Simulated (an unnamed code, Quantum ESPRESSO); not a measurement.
# HfS2 (P-3m1): Raman and infrared activity, part 3 of 3

Wanted: vibrational spectra of HfS2 (P-3m1) from linear and non-linear response.

Quantum ESPRESSO 8.0 development, patched; DFT LDA, scalar-relativistic, plane waves, PseudoDojo norm-conserving pseudopotentials.

So far, highest mode moved by the LO-TO term (cm⁻¹): step 8 (modes along a direction of q (1 0 0)) 300; step 9 (q direction 0×0×1) 327; step 10 (q direction 1×1×1) 320.

## Step 11: Cross-check with the unnamed code

A second program on the same cell, potentials, cutoff and meshes tests the implementation of the phonon response, not its convergence. Its field response is summed in its own way. Its k mesh is centred on Γ.

This step: DFT LDA, scalar-relativistic, plane waves, PseudoDojo norm-conserving pseudopotentials (unnamed code).

The input, input.yaml:

```yaml
crystal:
  lattice:
    - [3.5493826192, 0.0, 0.0]
    - [-1.7746913096, 3.073855516, 0.0]
    - [0.0, 0.0, 5.6748011103]
  atoms:
    - { symbol: Hf, position: [0.0, 0.0, 0.0] }
    - { symbol: S, position: [0.6666666667, 0.3333333333, 0.7459593132] }
    - { symbol: S, position: [0.3333333333, 0.6666666667, 0.2540406868] }
kpoints:
  mp_grid: { grid: [9, 9, 6] }
hamiltonian:
  xc: lda
  pseudopotentials: { kind: nc, accuracy: standard }
scf:
  occupations: { method: fixed }
output:
  eigenvalues: true
basis:
  ecutwfc: 789.13
phonons:
  method: dfpt
  dielectric: true
  rigid_motions: translations
  raman: true
```

Command:

```sh
$ dft run input.yaml --threads 8 --pin off --max-ram 16384MiB --backend cpu --events-out ev --progress --plain --runs-dir out
```

The log of the run:

```text
Warning: basis.ecutwfc = 789.13 eV is below the records' recommended 789.130201 eV, and the density's cutoff is lower with it unless basis.ecutrho_ratio is high enough to keep the records' density cutoff: compare with a run at a higher cutoff
Engine: dft, x86_64-unknown-linux-gnu
Pseudopotentials: kind: nc
Pseudopotential: Hf, nc, valence charge 12, recommended cutoff 789.130201 eV (normal), Hf.nc.paw (PseudoDojo's, or run here from an input of PseudoDojo's; its table is named by hamiltonian.pseudopotentials.accuracy)
Pseudopotential: S, nc, valence charge 6, recommended cutoff 734.707429 eV (normal), S.nc.paw (PseudoDojo's, or run here from an input of PseudoDojo's; its table is named by hamiltonian.pseudopotentials.accuracy)
Functional definition: SPW92
  exchange = slater_x
  correlation = pw_c
Crystal: 3 atoms, lattice volume = 61.914 Å³
Basis set: ecut = 789.13 eV, 3115 PW (Γ), exchange–correlation on 72×72×108 points (8 copies of the dense FFT grid, shifted against one another)
Bands: 16, of which v1, the nominal top of the filled ones, is band 12 counted from 1 (11 counted from 0)
Symmetry: 12 space group operations
k-points: 140 of 486 (irreducible under 2 space group operations, time reversal used)
Non-local potential: Hf, projectors of the file, l = 0: 2, l = 1: 2, l = 2: 2, l = 3: 2
Non-local potential: S, projectors of the file, l = 0: 2, l = 1: 2, l = 2: 2
Initial density: superposition of atomic densities (chi_scale 0.1, normalization cell, long waves kept (reshape's long-wave potential 0.05 eV rms))
Initial wavefunctions: pseudopotential atomic-orbital guess
Functional: x = slater, c = lda
SCF iter   1: F=—  HF=-2143.834290 eV  |F-HF|=—  |Δ(HF+E_count)|=         —  Δρ=5.11e-2  dr2=4.94e0  ethr=3.10e-3  ⟨swp⟩=5.4  Hψ=11814  notcnv=0  defer=231
preconditioner: auto → Resta (q_TF=auto, 2.330 Å⁻¹)  ε∞=6.3  [insulator: Δε(μ)=0.406 eV  Ē_g=8.237 eV  n_scr=22 (ndim 8)  ℏωp=18.9 eV  f_vac=0.000  ε∞_Penn≈6.3]
SCF iter   2: F=—  HF=-2142.837354 eV  |F-HF|=—  |Δ(HF+E_count)|=   9.97e-1  Δρ=2.21e-2  dr2=6.35e-1  ethr=3.10e-3  ⟨swp⟩=3.3  Hψ=4881  notcnv=0  defer=236
SCF iter   3: F=—  HF=-2142.673506 eV  |F-HF|=—  |Δ(HF+E_count)|=   1.64e-1  Δρ=7.43e-3  dr2=5.10e-2  ethr=2.64e-3  ⟨swp⟩=2.1  Hψ=3383  notcnv=0  defer=257
SCF iter   4: F=—  HF=-2142.661188 eV  |F-HF|=—  |Δ(HF+E_count)|=   1.23e-2  Δρ=2.01e-3  dr2=3.32e-3  ethr=2.12e-4  ⟨swp⟩=2.6  Hψ=3745  notcnv=0  defer=274
SCF iter   5: F=—  HF=-2142.660996 eV  |F-HF|=—  |Δ(HF+E_count)|=   1.92e-4  Δρ=4.57e-4  dr2=1.34e-4  ethr=1.38e-5  ⟨swp⟩=2.3  Hψ=3613  notcnv=0  defer=276
SCF iter   6: F=—  HF=-2142.661045 eV  |F-HF|=—  |Δ(HF+E_count)|=   4.88e-5  Δρ=6.77e-5  dr2=2.61e-6  ethr=5.57e-7  ⟨swp⟩=2.5  Hψ=3642  notcnv=0  defer=269
SCF iter   7: F=—  HF=-2142.661051 eV  |F-HF|=—  |Δ(HF+E_count)|=   6.37e-6  Δρ=1.41e-5  dr2=1.25e-7  ethr=1.09e-8  ⟨swp⟩=2.6  Hψ=4050  notcnv=0  defer=248
SCF iter   8: F=—  HF=-2142.661051 eV  |F-HF|=—  |Δ(HF+E_count)|=   9.10e-9  Δρ=2.87e-6  dr2=6.23e-9  ethr=5.20e-10  ⟨swp⟩=2.4  Hψ=3683  notcnv=0  defer=243
SCF iter   9: F=—  HF=-2142.661051 eV  |F-HF|=—  |Δ(HF+E_count)|=   1.36e-9  Δρ=4.18e-7  dr2=1.04e-10  ethr=2.60e-11  ⟨swp⟩=2.4  Hψ=3652  notcnv=0  defer=239
SCF iter  10: F=-2142.661051 eV  HF=-2142.661051 eV  |F-HF|=9.09e-13  |Δ(HF+E_count)|=  2.46e-11  Δρ=6.92e-8  dr2=3.46e-12  ethr=1.00e-12  ⟨swp⟩=14.7  Hψ=19466  notcnv=0
SCF 1 converged in 10 iterations: F = -2142.661051 eV  dr2 = 3.46e-12
NSCF: frozen V_eff on 8 k-points
DFPT response loops at Γ: preconditioner auto → Resta (q_TF=auto, 2.330 Å⁻¹)  ε∞=9.6 (no band partly filled); β = 1.00, the filter's whole step (`scf.mixing.beta` (0.50) is not read by the response loops at its default; to damp them type it under 1.00, their step now; it binds the ground state too); Broyden in place of MSR1
── the response to a field inside a basis, on 14×14×8 k-points: an SCF that follows is theirs, and a resumed run solves both again ──
Bands: 13, of which v1, the nominal top of the filled ones, is band 12 counted from 1 (11 counted from 0)
k-points: 420
Initial density: handed on by an earlier stage of this run
Initial wavefunctions: pseudopotential atomic-orbital guess (no wavefunctions were taken with the density)
Eigensolver: Dense (420 Hₖ)
SCF iter   1: F=—  HF=-2142.658846 eV  |F-HF|=—  |Δ(HF+E_count)|=         —  Δρ=1.14e-4  dr2=6.39e-6  ethr=1.00e-1
preconditioner: auto → Resta (q_TF=auto, 2.330 Å⁻¹)  ε∞=8.9  [insulator: Δε(μ)=0.700 eV  Ē_g=6.732 eV  n_scr=22 (ndim 8)  ℏωp=18.9 eV  f_vac=0.005  ε∞_Penn≈8.9]
SCF iter   2: F=—  HF=-2142.658845 eV  |F-HF|=—  |Δ(HF+E_count)|=   9.46e-7  Δρ=5.43e-5  dr2=7.47e-7  ethr=2.66e-8
SCF iter   3: F=—  HF=-2142.658845 eV  |F-HF|=—  |Δ(HF+E_count)|=   2.79e-8  Δρ=1.45e-5  dr2=5.17e-8  ethr=3.11e-9
SCF iter   4: F=—  HF=-2142.658845 eV  |F-HF|=—  |Δ(HF+E_count)|=   7.98e-9  Δρ=1.40e-6  dr2=1.03e-9  ethr=2.16e-10
SCF iter   5: F=-2142.658845 eV  HF=-2142.658845 eV  |F-HF|=8.19e-12  |Δ(HF+E_count)|=  1.30e-10  Δρ=2.65e-7  dr2=4.37e-11  ethr=4.31e-12
SCF 1 converged in 5 iterations: F = -2142.658845 eV  dr2 = 4.37e-11
DFPT response loops at Γ: preconditioner auto → Resta (q_TF=auto, 2.330 Å⁻¹)  ε∞=9.3 (no band partly filled); β = 1.00, the filter's whole step (`scf.mixing.beta` (0.50) is not read by the response loops at its default; to damp them type it under 1.00, their step now; it binds the ground state too); Broyden in place of MSR1
DFPT response loops at Γ: mixed as the last ones told, above
WARN: field response: ε∞ stands inside a basis, on 14×14×8 points; the force constants stand on the 9×9×6 k-mesh, whose period is 12.48 times the interband length at k = (0.0000, 0.4444, 0.0000), direct gap 2.391 eV, under 14: take them and everything formed from them as unconverged, and compare with a denser kpoints.mp_grid
SCF converged after 10 iterations
Free energy (F): -2142.661051 eV
Harris-Foulkes:  -2142.661051 eV  (|F-HF|=9.09e-13)
Internal energy: -2142.661051 eV  (E = F + TS)
E sigma→0 (E₀):  -2142.661051 eV
Fermi energy:    8.279300 eV
--- Per-component energies (eV) ---
  E_band       = -191.941109
  E_kinetic    = 605.202740
  E_local      = -1390.745838  (includes V_loc(G=0)·N_el)
  E_nonlocal   = 153.570352
  E_hartree    = 428.011506
  E_xc         = -558.431449
  E_vxc        = -415.991400  (∫ρ·V_xc dr)
  E_ewald      = -1380.268362
  E_smearing   = -0.000000  (= −TS)
  E_closure    = 0.000000  (closes the sum)
  Σ components = -2142.661051   (vs F -2142.661051, Δ=0.00e0)
--- Band table (eV; the first three rows and the last of 140) ---
  k-point 0: bands = [... 8 lower, 5.2128, 8.1184, 8.1184, 8.2793, 9.9868, 9.9868, 10.5273, 13.4666]
  k-point 1: bands = [... 8 lower, 5.2275, 7.7044, 8.0649, 8.0649, 9.9702, 9.9702, 10.7154, 13.6137]
  k-point 2: bands = [... 8 lower, 5.2579, 6.6163, 7.9607, 7.9607, 9.9364, 9.9364, 10.8881, 13.9359]
  k-point 139: bands = [... 8 lower, 5.5192, 5.6975, 6.0599, 6.8927, 10.5198, 10.5889, 12.2921, 13.4948]
--- Phonons (Γ-DFPT): 4 representative perturbations + reference, on 140 of 486 k-points (Σ response iterations 12) ---
  k mesh reduced under 2 symmetry operations, with k and −k counted as one. Each operation leaves every solved perturbation unchanged. A smaller set is not considered because the run solves the response to a homogeneous field
  ASR residual: 8.068e-5 → 0.000e0 eV/Å²; symmetrization residual: 9.752e-6 eV/Å²
  ASR residual per site (eV/Å²): 8.07e-5 2.08e-5 2.08e-5
  Γ frequencies (cm⁻¹): 0.00 0.00 0.00 154.76 154.76 265.02 265.02 308.71 334.79
  ε∞ (high-frequency dielectric tensor):
       11.963872     0.000000     0.000000
       -0.000000    11.963872     0.000000
        0.000000     0.000000     6.694252
  ε⁰ (static dielectric tensor: ions relaxed, cell fixed):
       45.216576    -0.000000     0.000000
       -0.000000    45.216576    -0.000000
        0.000000    -0.000000     7.496907
  ε⁰ − ε∞ (ionic part):
       33.252704    -0.000000     0.000000
       -0.000000    33.252704    -0.000000
        0.000000    -0.000000     0.802655
  softest optical mode at Γ: 154.76 cm⁻¹; the repairs (sum rule, projections) moved no ω² at Γ by more than (0.96 cm⁻¹)²
  Born effective charges Z* (e; rows j = field, columns β = displacement):
    site 0:
         6.87556    0.00000    0.00000
         0.00000    6.87556   -0.00000
         0.00000   -0.00000    2.13080
    site 1:
        -3.43778   -0.00000   -0.00000
        -0.00000   -3.43778    0.00000
        -0.00000    0.00000   -1.06540
    site 2:
        -3.43778   -0.00000   -0.00000
        -0.00000   -3.43778    0.00000
        -0.00000    0.00000   -1.06540
  Z* charge neutrality: 2.307e-3 e pre-enforcement
  solved inside a basis spanned on kpoints, on 14×14×8 k-points transformed towards the longest dipole: ε∞ is read to err by 4.7e-2, Z* by 5.1e-2 e (field_mesh: kpoints solves on kpoints); Z* is corrected for what the basis lacks
  Raman tensors (in the event stream and the table raman_tensors.tsv): an entry may err by 1.2e-1 Å², one of the second-order susceptibility by 2.8e-19 pm/V (basis, points and sum rule); their sum over the sites missed zero by 3.553e-15 Å² ahead of its enforcement
  optical modes at Γ without the LO–TO term, one row a degenerate level:
      ω (cm⁻¹)  modes    IR ((D/Å)²/amu)  static Raman (Å⁴/amu)  depolarisation
        154.76      2            46.2394                 0.0000               —
        265.02      2             0.0000               139.6223           0.750
        308.71      1             2.2205                 0.0000               —
        334.79      1             0.0000              2165.4898           0.007
  optical modes at Γ + LO–TO along q̂ = [1.0000, 0.0000, 0.0000]:
      ω (cm⁻¹)  modes    IR ((D/Å)²/amu)  static Raman (Å⁴/amu)  depolarisation
        154.76      1            23.1197                 0.0000               —
        265.02      2             0.0000               139.6223           0.750
        300.87      1            23.1197                 0.0000               —
        308.71      1             2.2205                 0.0000               —
        334.79      1             0.0000              2165.4898           0.007
  optical modes at Γ + LO–TO along q̂ = [0.0000, 1.0000, 0.0000]:
      ω (cm⁻¹)  modes    IR ((D/Å)²/amu)  static Raman (Å⁴/amu)  depolarisation
        154.76      1            23.1197                 0.0000               —
        265.02      2             0.0000               139.6223           0.750
        300.87      1            23.1197                 0.0000               —
        308.71      1             2.2205                 0.0000               —
        334.79      1             0.0000              2165.4898           0.007
  optical modes at Γ + LO–TO along q̂ = [0.0000, 0.0000, 1.0000]:
      ω (cm⁻¹)  modes    IR ((D/Å)²/amu)  static Raman (Å⁴/amu)  depolarisation
        154.76      2            46.2394                 0.0000               —
        265.02      2             0.0000               139.6223           0.750
        326.69      1             2.2205                 0.0000               —
        334.79      1             0.0000              2165.4898           0.007
```

Elapsed: 6.3 min, on 8 threads of Intel Xeon at 2.70GHz, shared host; peak memory 3.5 GiB.

Read from the output:

- sum-rule residual before enforcement: 8.07e-5 eV/Å²
- miss of the charge sum rule: 0.002307 e
- estimated error of the dielectric tensor: 0.04705
- estimated error of the Born charges: 0.05126 e
- lowest optical zone-centre mode: 154.8 cm⁻¹
- mean high-frequency dielectric constant: 10.21
- largest Born charge in size (third of the trace): 5.294 e
- mean static dielectric constant: 32.64
- highest mode moved by the LO-TO term: 326.7 cm⁻¹

Transverse modes. Infrared lines, with heights relative to the strongest:

| position (cm⁻¹) | label | IR intensity ((D/Å)²/amu), degenerate modes summed, relative |
| --- | --- | --- |
| 155 | Eu | 100 |
| 265 | Eg | 0.0 |
| 309 | A2u | 4.8 |
| 335 | A1g | 0.0 |

Activity x (w_L - w)^4 (n + 1)/w, 532 nm, 300 K. Lines of the Raman spectrum (strongest = 100):

| position (cm⁻¹) | label | Stokes intensity, strongest 100 |
| --- | --- | --- |
| 155 | Eu | 0.0 |
| 265 | Eg | 9.2 |
| 309 | A2u | 0.0 |
| 335 | A1g | 100 |

The log warns that the force constants on this k mesh are to be taken as unconverged.

## Step 12: The two compared: QE PseudoDojo and the unnamed code, PseudoDojo

Worked out from the results:

| Property | Result |
| --- | --- |
| root-mean-square difference | 0.02 cm⁻¹ |
| largest difference | 0.03 cm⁻¹ |

Frequencies side by side, by row:

| q (reciprocal lattice) | mode | QE PseudoDojo (cm⁻¹) | unnamed code, PseudoDojo (cm⁻¹) |
| --- | --- | --- | --- |
| 0 0 0 | 1 | 0 | 0 |
| 0 0 0 | 2 | 0 | 0 |
| 0 0 0 | 3 | 0 | 0 |
| 0 0 0 | 4 | 154.7 | 154.8 |
| 0 0 0 | 5 | 154.7 | 154.8 |
| 0 0 0 | 6 | 265 | 265 |
| 0 0 0 | 7 | 265 | 265 |
| 0 0 0 | 8 | 308.7 | 308.7 |
| 0 0 0 | 9 | 334.8 | 334.8 |

The two runs side by side. Further quantities:

| quantity | QE PseudoDojo | unnamed code, PseudoDojo |
| --- | --- | --- |
| mean ε∞ | 10.74 | 10.21 |
| largest Born charge in size (e; the first before, the second after the charge sum rule) | 5.408 | 5.294 |
| summed IR intensity ((D/Å)²/amu) | 51.19 | 48.46 |
| summed Raman activity (Å⁴/amu) | 2022 | 2305 |

At the zone centre the largest difference (acoustic modes at Γ apart) is 0.009 % of the highest mode; the summed Raman activity differs by 12 %.

## Step 13: Results

```
space group after relaxation                                                            : P-3m1
volume per atom                                                                         : 20.6 Å³
gap on the k-mesh                                                                       : 0.654 eV
highest optical zone-centre mode (no LO-TO term)                                        : 334.8 cm⁻¹
lowest optical zone-centre mode                                                         : 154.7 cm⁻¹
highest mode moved by the LO-TO term (probably not converged in the k mesh)             : 326.8 cm⁻¹
mean high-frequency dielectric constant (probably not converged in the k mesh)          : 10.7
largest Born charge in size (third of the trace) (probably not converged in the k mesh) : 5.41 e
mean static dielectric constant (probably not converged in the k mesh)                  : 34.5
imaginary optical modes at the zone centre (no q mesh in this session)                  : none
largest difference from the unnamed code, PseudoDojo                                              : 0.03 cm⁻¹
```

The largest Raman activity of HfS2 (P-3m1) lies at 335 cm⁻¹ and the strongest infrared line at 155 cm⁻¹ (transverse modes). At the LDA level the optical modes of HfS2 (P-3m1) at the zone centre (no LO-TO term) run from 155 to 335 cm⁻¹. Along the directions run, the highest mode that the macroscopic field moves lies at 327 cm⁻¹. Lattice motion raises the mean dielectric constant from 10.74 to 34.49. The Born charges miss their sum rule by 0.099 e, a sign that the k mesh or the cutoff is short for the field response. The Raman intensities rest on static tensors of the transverse modes; green light lies near or above this gap, where resonance changes them. ε∞, the Born charges and what follows from them are probably not converged in the k mesh. Of the 6 optical modes, 3 are infrared active alone and 3 are Raman active alone; inversion symmetry keeps the two sets apart. QE PseudoDojo and the unnamed code, PseudoDojo agree to 0.03 cm⁻¹ (0.009 % of the highest mode compared) on all solved modes but the acoustic ones at Γ, without the LO-TO term. The mean ε∞ is 10.74 against 10.21: the first is summed on the ground state's k mesh, while the unnamed code refines the mesh of its field response. These are harmonic frequencies at zero temperature: anharmonic shifts and linewidths and thermal expansion are left out. Spin-orbit coupling is left out, which can matter for the heavy elements here. The unnamed code's log warns that force constants on this k mesh are to be taken as unconverged, an error that the frequencies of both programs share. The build is a development version in which the Raman tensors of release 7.5 are mended; dynmat.x leaves out the electro-optic term of LO lines. The structure comes from a database and need not be the phase that is stable at ambient conditions.

Computed beside measured:

```
                                      quantity  measured  LDA PseudoDojo norm-conserving, Quantum ESPRESSO
                        lattice constant a (Å)      3.63                                    3.549 (-2.2 %)
                        lattice constant c (Å)      5.86                                    5.675 (-3.2 %)
             band gap (gap on the k-mesh) (eV)      1.96                                   0.65 (-1.31 eV)
     Raman mode, Eg (in-plane) at Gamma (cm⁻¹)     260.8                                      265 (+1.6 %)
Raman mode, A1g (out-of-plane) at Gamma (cm⁻¹)     337.4                                      335 (-0.8 %)
```

Measured values from pmc:9565717 (2022) and arxiv:2212.05924 (2022).

Verdict: The lattice constant a is off by -2.2 %: a clear miss. The lattice constant c is off by -3.2 %: a clear miss. The band gap is off by -1.31 eV. Local and semilocal functionals usually give gaps below the measured ones. The computed gap is read on a k-mesh, which can miss the band edges. Spin-orbit coupling, left out here, can change the gap with such heavy elements. Zero-point and thermal motion shift the measured gap. The Raman mode is off by +1.6 %: good agreement. The Raman mode is off by -0.8 %: good agreement. The grades are ours: good and fair within 0.7 and 1.5 % for the lattice constant a, 0.8 and 2 % for the lattice constant c and 3 and 7 % for the Raman mode. Zero-point motion and thermal expansion (measured at up to 300 K) are not in the computed lattice constants and Raman mode. Limits of convergence are named above.

[Host names and launcher messages were left out of these logs when they were recorded.]

[Logs are printed without paths, hosts, clocks, repeated set-up lines and the standing remarks that a program may print on its own settings, such as how far it seeks lower states.]

[Hosts, paths, dates, database ids (printed as entryN), source tags and the programs' standing remarks are cut or masked in the printed files.]
